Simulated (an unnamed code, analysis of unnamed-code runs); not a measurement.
# The complex V_N-V_Al in AlN (F-43m) at charge −2, part 2 of 2

How does the lattice of AlN (F-43m) respond to V_N-V_Al at charge −2, and which states lie at the filling edge? The model is a cell of 54 host atoms with 1 N and 1 Al taken out.

unnamed code; plane-wave PAW DFT, PBE; relaxation and single points of a defect supercell at fixed charge in a uniform background.

So far: The starting structure; Relaxing the atoms, PBE.

### Step 3. Single point

Level of this step: plane-wave PAW DFT, PBE; single point of a charged defect supercell on the structure relaxed with PBE; PAW set soft_1 (unnamed code).

Defect states can disperse in a cell of this size, so the energy is taken again at a 2×2×2 shifted mesh, on the relaxed structure. This run also reports how far each state near the gap is spread, and the spin density at the nuclei.

The sampling is now a 2×2×2 shifted mesh.

The input, qm2_M2.point/input.yaml:

```yaml
crystal:
  checkpoint: "../qm2_M2.relax_smeared.run"
  host: checkpoint
total_charge: -2
basis:
  ecutwfc: 420
  xc_grid: 2
hamiltonian:
  xc: pbe
  pseudopotentials: { kind: paw, paw: { folder: soft_1 } }
kpoints:
  mp_grid: { grid: [2, 2, 2], shift: [0.5, 0.5, 0.5] }
magnetization:
  spin_polarized: true
  initial_magnetization: 2
  spin_locking: { lock_magnetization: hard }
scf:
  occupations: { method: fermi_dirac, width: 0.01 }
  max_iter: 60
output:
  forces: true
  eigenvalues: true
  charged_corrections:
    epsilon: 4.64
    static_epsilon: 8.51
    defect_position: [0.375, 0.375, 0.541667]
  eigenstates: { localisation: true }
  populations: true
  efg: {}
  band_densities: [{ bands: [v1, v1] }, { bands: [c1, c1] }]
  write_density: true
  write_potential: true
  volumetric_format: npy
checkpoint:
  read: "../qm2_M2.relax_smeared.run"
  write: "../qm2_M2.point.run"
  compress: false
  write_wavefunctions: false
  write_every: 100000
```

Launch:

```console
> dft run input.yaml --threads 4 --pin off --max-ram 7536MiB --backend cpu --events-out ev --progress --plain --runs-dir out
```

Numbers of over 12 decimals in the logs are rounded to 6 here.

Output:

```text
[...]
crystal.checkpoint: the structure is that of <dir>, a `relax` run, at its step 13: its result, under pbe at a charge of -2 e; 52 atoms read, 0 with a starting moment; crystal.structure_sha256 for this input is
[...]
Crystal: 52 atoms, lattice volume = 575.972 Å³
Basis set: ecut = 420 eV, 11191 PW (Γ), exchange–correlation on 128×128×128 points (8 copies of the dense FFT grid, shifted against one another)
Bands: 158, of which v1, the nominal top of the filled ones, is band 105 counted from 1 (104 counted from 0)
Symmetry: 1 space group operations
[...]
k-points: 4 of 8 (time reversal used)
[...]
Stability of the state it starts from, as read at its close in the collinear treatment: not read negative (Ritz values of 1 − χ₀K, real part plus size of imaginary part, from 0.86 to 1.1, by its mixing steps under no symmetry); [...]
Starting moments: Σ|m| = 2 μB on 52 of 52 sites; this step starts from the density that it was given
[...]
iter 1 solved again at ethr=1.85e-4 eV; its pass at ethr=3.10e-3 eV (dr2=3.89e-1 eV) is discarded
[...]
SCF iter  14: F=-24004.605957 eV  HF=-24004.605957 eV  |F-HF|=1.24e-10  |Δ(HF+E_count)|=  2.15e-10  Δρ=1.85e-7 (↑1.61e-7 ↓1.85e-7)  dr2=7.35e-10  dr2_m=2.52e-11  M=2.000 μB ∫|m|=2.086 μB  ethr=5.51e-12  ⟨swp⟩=6.0  Hψ=4762  notcnv=0
SCF 1 converged in 14 iterations: F = -24004.605957 eV  dr2 = 7.35e-10
[...]
SCF converged after 14 iterations
[...]
Magnetization: 2.0000 μB (106.0000 up, 104.0000 down)
Absolute magnetization: 2.0896 μB (∫|ρ↑−ρ↓|, with the PAW one-centre terms)
[...]
Per-site moments (μB) at R_I (Å): [(0.0012885, 0.782945), (-0.000240882, 0.784540), (0.00312542, 0.776170), [... 49 left out ...]
Free energy (F): -24004.605957 eV
[...]
Internal energy: -24004.604723 eV  (E = F + TS)
E sigma→0 (E₀):  -24004.605340 eV
Entropy (-TS):   -0.001234 eV (-0.024 meV/atom)
Fermi energy:    8.666044 (↑ 9.963739, ↓ 7.563401) eV
[...]
--- Forces (eV/Å), atoms counted from 1 ---
  atom   1  Al    -0.06104892    -0.00044539     0.00940955
  atom   2  N     -0.00624074     0.00835895    -0.04573087
  [... 7 atoms left out ...]
  atom  10  N     -0.07570602     0.06645607    -0.01657345
  [... 1 atom left out ...]
  atom  12  N     -0.11345012     0.14326256     0.19730316
  [... 11 atoms left out ...]
  atom  24  N      0.12261219    -0.17176624     0.18127410
  [... 2 atoms left out ...]
  atom  27  Al     0.17553990    -0.19088621    -0.06199940
  atom  28  N     -0.10551677    -0.18285357    -0.15544027
  [... 2 atoms left out ...]
  atom  31  Al    -0.15576621     0.01567278     0.11157270
  [... 1 atom left out ...]
  atom  33  Al    -0.03001121     0.07338850    -0.00055073
  [... 9 atoms left out ...]
  atom  43  Al     0.27660282     0.02262226     0.20736215
  atom  44  N     -0.11299837     0.05826887    -0.03155540
  atom  45  Al     0.14470871    -0.05929306    -0.02934697
  [... 7 atoms left out ...]
  max |Σ_I F_I| component: 8.34e-6 eV/Å
--- PAW observables at the nuclei: V_zz in 10²¹ V/m², potentials from the cell's mean, atoms counted from 1 ---
  [... 18 lines on atoms farther from the defect left out ...]
  atom  10  N  V_zz =    +1.347509   η = 0.2817   by run symmetry: allowed
            electrostatic potential = -515.607076 V   contact ρ = 1415.095334 e/Å³   contact ρ_s (e/Å³): all electrons +0.103798, valence +0.102522
  [... 2 lines on atoms farther from the defect left out ...]
  atom  12  N  V_zz =    +2.475663   η = 0.0332   by run symmetry: allowed
[...]
atom  24  N  V_zz =    +1.498435   η = 0.0247   by run symmetry: allowed
[...]
atom  27  Al V_zz =    +1.545826   η = 0.3054   by run symmetry: allowed
[...]
atom  28  N  V_zz =    +1.657562   η = 0.0374   by run symmetry: allowed
[...]
atom  31  Al V_zz =    +1.073213   η = 0.3481   by run symmetry: allowed
[...]
atom  33  Al V_zz =    -1.690360   η = 0.1024   by run symmetry: allowed
[...]
atom  43  Al V_zz =    +1.519951   η = 0.3787   by run symmetry: allowed
[...]
atom  44  N  V_zz =    +1.352966   η = 0.3017   by run symmetry: allowed
[...]
atom  45  Al V_zz =    -1.594199   η = 0.1861   by run symmetry: allowed
[...]
--- Charged-cell corrections in eV (Makov–Payne, q = -2.000 e, ε = 4.640 of the electrons, 8.510 with the ions) ---
[...]
E_corr1          = +2.154614  (monopole, q²α_M/2εL)
  F Makov-Payne    = n/a  (the rows are of the electrons' constant alone; dft place-levels tells what screens the charge)
[...]
--- Band table (eV; the first three rows and the last of 8) ---
[...]
[... further k-points left out ...]
--- Löwdin populations: 52 sites ---
  site symbol       q [e]    m [muB]
     0     Al      1.9723     0.0106
     1      N      6.0125     0.0018
  [... 7 atoms left out ...]
     9      N      5.9867     0.0065
  [... 1 atom left out ...]
    11      N      5.9317     0.3351
  [... 11 atoms left out ...]
    23      N      5.9579     0.2639
  [... 2 atoms left out ...]
    26     Al      2.2929     0.1233
    27      N      5.9488     0.2845
  [... 2 atoms left out ...]
    30     Al      2.2633     0.1703
  [... 1 atom left out ...]
    32     Al      1.9769    -0.0003
  [... 9 atoms left out ...]
    42     Al      2.2885     0.1306
    43      N      5.9873     0.0088
    44     Al      1.9836    -0.0008
  [... 7 atoms left out ...]
  spilling = 0.007962 (of n_electrons = 210.000000)
--- Band densities, each state counted as filled ---
  window                                       electrons  max residual (eV)  cut levels
  bands: [v1, v1]                    1.000000 + 1.000000             7.6e-7           0
  bands: [c1, c1]                    1.000000 + 1.000000             1.5e-4           0
```

Run time: 87 s. Hardware: 4 threads of Arm Neoverse V1, shared host; peak memory 2.1 GiB; 5.5 min of CPU time.

Under PBE at a 2×2×2 shifted mesh the largest force component on this structure is 0.28 eV/Å, so it isn't at rest in these settings.

States next to the filling edge at the first k-point, on the run's own zero (eigenstates.tsv). The participation number counts the atoms that a state is spread over, of 52; bands count from 0.

```tsv
spin	band	energy (eV)	occupation	participation	largest share on	share
down	98	6.026	1.00	25.1	N28	0.08
down	99	6.134	1.00	23.4	N28	0.12
down	100	6.183	1.00	18.3	N28	0.14
down	101	6.284	1.00	10.0	N28	0.18
down	102	6.905	1.00	11.1	Al43	0.17
down	103	7.531	0.96	3.9	N28	0.48
down	104	7.599	0.03	3.9	N12	0.41
down	105	10.354	0.00	19.4	Al43	0.12
down	106	10.635	0.00	25.2	Al27	0.11
down	107	10.815	0.00	47.3	Al47	0.03
down	108	10.902	0.00	43.9	N50	0.05
up	100	6.127	1.00	23.7	N28	0.09
up	101	6.147	1.00	20.5	N28	0.10
up	102	6.649	1.00	14.4	Al43	0.12
up	103	7.002	1.00	5.7	N12	0.34
up	104	7.046	1.00	6.0	N28	0.32
up	105	9.733	1.00	14.0	Al43	0.14
up	106	10.426	0.00	20.2	Al31	0.12
up	107	10.760	0.00	47.5	Al3	0.03
up	108	10.844	0.00	43.8	Al15	0.04
up	109	10.908	0.00	44.6	Al49	0.04
up	110	11.286	0.00	36.6	Al27	0.08
```

Under PBE at the first k-point of a 2×2×2 shifted mesh, the highest filled state is spin up, spread over 14 of 52 atoms, and the lowest empty one, 2.13 eV below it, is spin down, spread over 4 of 52 atoms.

Valence electrons by atom (Löwdin), nearest atoms first, with the excess over far atoms of the same element, which can also hold differences between inequivalent host sites (the log counts sites from 0):

```tsv
atom	distance from the centre (Å)	electrons	excess
Al43	2.31	2.288	0.310
Al27	2.32	2.293	0.315
Al31	2.35	2.263	0.285
N24	2.58	5.958	-0.050
N28	2.58	5.949	-0.059
N12	2.59	5.932	-0.076
N44	3.21	5.987	-0.020
N10	3.22	5.987	-0.021
```

The largest moments in the atoms' spheres: N12 0.22, N28 0.19, N24 0.17, N52 0.04, N46 0.04, N34 0.03 μB.

Isotropic hyperfine couplings from the contact spin densities (Fermi contact term with core polarisation, no dipolar part), the largest:

```tsv
atom	isotope	distance from the centre (Å)	contact spin density (e/Å³)	A (MHz)
Al31	27Al	2.35	1.42	122.9
Al43	27Al	2.31	0.281	24.2
Al27	27Al	2.32	0.244	21.1
N22	14N	3.29	0.449	10.7
N38	14N	3.28	0.448	10.7
Al21	27Al	5.01	0.105	9.1
Al3	27Al	5.01	0.102	8.8
Al17	27Al	3.24	-0.0803	-6.9
N30	14N	3.93	0.259	6.2
N32	14N	3.25	0.245	5.9
```

Spin density in the ac plane at fractional y = 0.375, through the centre, with atoms of Al and N within 0.45 Å of it.

Ten even steps from '0' (0.00 e/Å³) to '9' (0.24 e/Å³), each cell a mean:
```
00000000000000000000000000
00000000000000000000000000
00000000000000000000000000
10100000000110000000000001
21441000024221000000000001
11893000026721000011110000
00364100002530000000000000
00012100000110000000000000
00000000000000000000000000
00000000000000000000000000
00000000000000000000000000
00000000000000000000000000
00000000000000000000000000
00000000000000000000000000
00000000000000000000000000
00000000000000000000000000
00000000000111100000000000
00000000000011110000000000
00000000000011110000000000
00000000000000110000000000
00000000000000000000000000
00000000000100000001000000
00000000000000000000000000
00000000000000000000000000
```
Columns run along a (9.3 Å), rows up along c (9.3 Å). Atoms in or near the plane, at fractional coordinates: Al at (0.00, 0.00), N at (0.08, 0.08), Al at (0.00, 0.33), N at (0.09, 0.41), Al at (0.00, 0.67), N at (0.06, 0.76), Al at (0.33, 0.00), N at (0.41, 0.08), Al at (0.35, 0.33), N at (0.43, 0.76), Al at (0.66, 0.01), N at (0.75, 0.08), Al at (0.65, 0.33), N at (0.75, 0.41) and more.

Valence density in the ac plane at fractional y = 0.375, through the centre, with atoms of Al and N within 0.45 Å of it. It is the smooth field of the valence electrons, not physical close to the nuclei.

Values in e/Å³, 13 rows by 16 columns, each cell a mean:
```
0.1 0.2 0.2 0.2 0.2 0.1 0.2 0.2 0.2 0.2 0.1 0.2 0.2 0.2 0.2 0.2
0.8 0.5 0.1 0.1 0.1 0.4 0.8 0.5 0.1 0.1 0.4 0.7 0.4 0.1 0.1 0.4
1.7 2.2 0.6 0.1 0.1 0.4 1.8 2.1 0.6 0.2 0.4 1.8 2.2 0.7 0.2 0.4
0.8 1.7 0.9 0.2 0.0 0.1 0.6 1.6 1.1 0.3 0.2 1.0 2.1 1.4 0.4 0.2
0.1 0.3 0.3 0.1 0.0 0.0 0.1 0.2 0.3 0.2 0.1 0.2 0.4 0.4 0.3 0.1
0.4 0.3 0.1 0.1 0.0 0.0 0.0 0.0 0.1 0.1 0.3 0.4 0.2 0.1 0.1 0.2
1.0 1.7 0.7 0.2 0.1 0.1 0.1 0.1 0.1 0.1 0.5 1.5 1.3 0.4 0.1 0.2
0.8 2.5 2.1 0.6 0.2 0.1 0.2 0.2 0.2 0.1 0.4 1.5 2.7 1.3 0.3 0.2
0.2 0.6 0.8 0.5 0.2 0.1 0.2 0.2 0.2 0.1 0.1 0.4 0.8 0.7 0.4 0.1
0.2 0.2 0.2 0.1 0.2 0.2 0.2 0.2 0.2 0.2 0.2 0.2 0.2 0.1 0.1 0.2
0.9 1.0 0.4 0.1 0.2 0.6 1.1 0.5 0.2 0.2 0.4 1.0 0.8 0.2 0.1 0.3
1.1 2.7 1.7 0.4 0.2 0.7 2.3 2.1 0.6 0.2 0.4 1.6 2.6 1.1 0.3 0.2
0.4 1.2 1.3 0.6 0.2 0.2 0.9 1.4 0.8 0.3 0.1 0.6 1.3 1.1 0.4 0.1
```
Columns run along a (9.3 Å), rows up along c (9.3 Å). Atoms in or near the plane, at fractional coordinates: Al at (0.00, 0.00), N at (0.08, 0.08), Al at (0.00, 0.33), N at (0.09, 0.41), Al at (0.00, 0.67), N at (0.06, 0.76), Al at (0.33, 0.00), N at (0.41, 0.08), Al at (0.35, 0.33), N at (0.43, 0.76), Al at (0.66, 0.01), N at (0.75, 0.08), Al at (0.65, 0.33), N at (0.75, 0.41) and more.

Electrostatic potential energy in the ac plane at fractional y = 0.375, through the centre, with atoms of Al and N within 0.45 Å of it. With pseudopotentials it is smooth inside the atoms' cores, unlike the true potential.

Ten even steps from '_' (-28 eV) to '@' (13 eV), each cell a mean:
```
%%++**%%%%%%++++%%%%++##%%%%##++**%%**++##%%%%**++%%
**++++##%%%%##++++++++**%%@@%%##++++++++##%%@@%%**++
**++**%%@@@@@@%%##++**##%%@@@@%%%%******%%%%@@@@%%##
**++##%%@@@@@@@@@@##++++%%@@@@@@@@%%****##%%@@@@@@%%
==__..**@@@@@@@@@@%%::__--##%%%%%%%%--__::##%%%%%%%%
**..__--%%@@@@@@@@@@++____++##****##==____--####****
++++--==%%@@@@@@@@@@@@++==++**++++++**==..::**++++++
##++##%%@@@@@@@@@@@@@@@@%%%%**++####++**######++++%%
%%++**%%@@@@@@@@@@@@@@@@@@@@##++**%%**++##%%%%##++##
++++++%%@@@@@@@@@@@@@@@@@@@@%%##++++++++##%%@@%%**++
**++**%%@@@@@@@@@@@@@@@@@@@@@@%%##**++**##%%@@%%%%##
##****%%@@@@@@@@@@@@@@@@@@@@@@@@%%%%****##%%%%%%%%%%
##::..--##%%%%%%%%@@@@@@@@%%%%%%%%##--__--##%%%%%%%%
##--____==%%##****##@@@@@@%%****####==____--##******
++**--..--##++==++++##%%@@##++==++++**--..--**++++++
**++****##%%++++##**++##%%%%++++##**++##**####++++%%
%%++**%%%%%%##++##%%++**%%%%**++####++**%%@@%%**++##
++++++%%%%@@%%**++++++++##%%%%**++++++**%%@@@@%%**++
**++**%%%%@@@@%%##**++**%%%%@@%%##**++**%%@@@@@@%%##
##++**%%%%@@@@@@%%##**##%%%%@@%%%%%%****##@@@@@@@@%%
##::__==%%%%%%%%%%++..::**%%%%%%%%%%==..::##%%%%%%%%
##::____++##****##**..__..**##++**##++____--####****
++++::..==**++++++++++::::++++++++++**==..--**++++++
##++########++##%%****######**++%%%%++**######++**%%
```
Columns run along a (9.3 Å; values clipped at the 3rd and 97th percentile), rows up along c (9.3 Å). Atoms in or near the plane, at fractional coordinates: Al at (0.00, 0.00), N at (0.08, 0.08), Al at (0.00, 0.33), N at (0.09, 0.41), Al at (0.00, 0.67), N at (0.06, 0.76), Al at (0.33, 0.00), N at (0.41, 0.08), Al at (0.35, 0.33), N at (0.43, 0.76), Al at (0.66, 0.01), N at (0.75, 0.08), Al at (0.65, 0.33), N at (0.75, 0.41) and more.

From the caveats of place-levels on the PBE run of this state at a 2×2×2 shifted mesh, each cut to its opening words:

- charge −2 (2 μB): it parts from the run at its places by a charge that spreads by about 2.2 Å along one vector (1.3 Å or more is wide), by its potential at epsilon 4.64, taken [...]
- charge −2 (2 μB): the host's ions (past the first shell or, of a walk that freed a part, those that it held) aren't shown at rest: they stand up to 0.071 Å off their sites, 0.40 [...]
- charge −2 (2 μB): its moments are held at its close (magnetization.spin_locking), by a field of 1.085 eV a Bohr magneton, and its energy and levels are of the state that this [...]

### Step 4. Results

```
charge                                                                 : −2
total moment                                                           : 2.00 μB, locked in the input
energy over the lowest state of this charge, uncorrected               : 2.28 eV
energy gained in the first finished relaxation of this state as set up : 2.39 eV, from the randomly displaced start
largest displacement from the ideal sites                              : 0.20 Å
atoms nearest to the centre                                            : Al 2.31, Al 2.32, Al 2.35, N 2.58, N 2.58, N 2.59 Å
highest filled state at the first k-point                              : spin up, spread over 14 of 52 atoms
lowest empty state at the first k-point                                : 2.13 eV below it, spin down, spread over 4 of 52 atoms
```

**Reading.** At charge −2 the cell relaxes by 2.39 eV from its start (a figure that depends in part on that start) in its first finished relaxation; after the last one (PBE) atoms stand up to 0.20 Å from the ideal sites; at the first k-point the highest filled state is spread over 14 of 52 atoms and the lowest empty one lies 2.13 eV below it. place-levels (PBE) holds charge −2 at 0 μB (lowest) and 2 μB (2.20 eV over the lowest). Another run of this charge, with another spin or start, lies 2.28 eV lower under PBE at a 2×2×2 shifted mesh, so this is not the ground state. The energy fell by 2.387 eV from the randomly displaced start; against the sites as typed, N12 ends farthest off, by 0.20 Å, once the mean shift is taken out. What this leaves open: PBE makes the gap too small and tends to spread out bound carriers; force components of up to 0.28 eV/Å remain in a run at the final settings.

[Logs are printed without paths, hosts, clocks, repeated set-up lines and the standing remarks that a program may print on its own settings, such as how far it seeks lower states.]

[Hosts, paths, dates, database ids (printed as entryN), source tags and the programs' standing remarks are cut or masked in the printed files.]

[A defect's name tells the site on which it was built; relaxed atoms can leave that site.]

[For some hosts the program warned that the k-mesh of the response run may be too coarse for force constants and the static dielectric constant; such warnings are not shown here.]
